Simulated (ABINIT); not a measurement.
AgCl (Pm-3m), treated twice.

```
Ag Cl
1.0
     3.43397    0.00000    0.00000
     0.00000    3.43397    0.00000
     0.00000    0.00000    3.43397
Ag Cl
1 1
Direct
  0.00000 0.00000 0.00000
  0.50000 0.50000 0.50000
```

The cell and positions are those that the Materials Project relaxed with its own functionals (PBE, PBE+U or r2SCAN), kept fixed. This is not the form that AgCl usually takes at ambient conditions.

The first (ABINIT, G0W0 on LDA, norm-conserving files, 4×4×4 mesh, 62 bands, screening to 130.6 eV, Godby-Needs plasmon pole) moved the gap on the mesh from 0.27 eV to 1.70 eV.

Question: What gap does the second give (ABINIT, evGW on LDA, norm-conserving files, 4×4×4 mesh, 62 bands, screening to 130.6 eV, Godby-Needs plasmon pole, carried to self-consistency)?

2.40 eV, that is +0.69 eV from the first. Updating W too weakens the screening and widens the gap further.

The 4×4×4 mesh is coarse for this cell, which bears on the long-range parts of exchange and screening.

In the updated screening the q = 0 part is built from Kohn-Sham bands under a rigid shift, the other q from the quasiparticle levels.

Measured cost of this study's runs, whether or not they are used above (ABINIT, LDA, AgCl, 2 atoms, cutoff 39 Ha), all on 4 MPI ranks of Arm Neoverse V1, shared host:

| run | k-mesh | bands | screening cutoff | frequencies | runs | wall time |
| --- | --- | --- | --- | --- | --- | --- |
| SCF | 6×6×6 | – | – | – | 1 | 11 s |
| states at fixed density | 4×4×4 | 68 | – | – | 1 | 15 s |
| screening | 4×4×4 | 62 | 4.8 Ha | plasmon pole | 1 | 14 s |
| G0W0 self-energy | 4×4×4 | 62 | 4.8 Ha | plasmon pole | 1 | 5.4 s |
| screening, one cycle | 4×4×4 | 62 | 4.8 Ha | plasmon pole | 8 | 4.6 to 13 s each |
| evGW self-energy, one cycle | 4×4×4 | 62 | 4.8 Ha | plasmon pole | 4 | 2.3 min each |

Each time is that of one step. Some steps read the files of earlier runs, which need not all be listed here.

[Paths, hosts, dates, memory and timing lines, banners, echoed tables and standing remarks are left out of the program output.]

[Logs are printed without paths, hosts, clocks, repeated set-up lines and the standing remarks that a program may print on its own settings, such as how far it seeks lower states.]

[Runs of the session that timed out or met a known fault of the program may be left out.]

[Hosts, paths, dates, database ids (printed as entryN), source tags and the programs' standing remarks are cut or masked in the printed files.]

[G0W0 gaps are taken among the corrected bands and points alone; a level outside them can change the order at an edge.]

[Where the unnamed code stands beside ABINIT at settings called matched, ABINIT's density can come from a denser mesh and the files from another edition; pairs whose starting gaps differed by over 0.03 eV were left out, so agreement reads better than it is.]
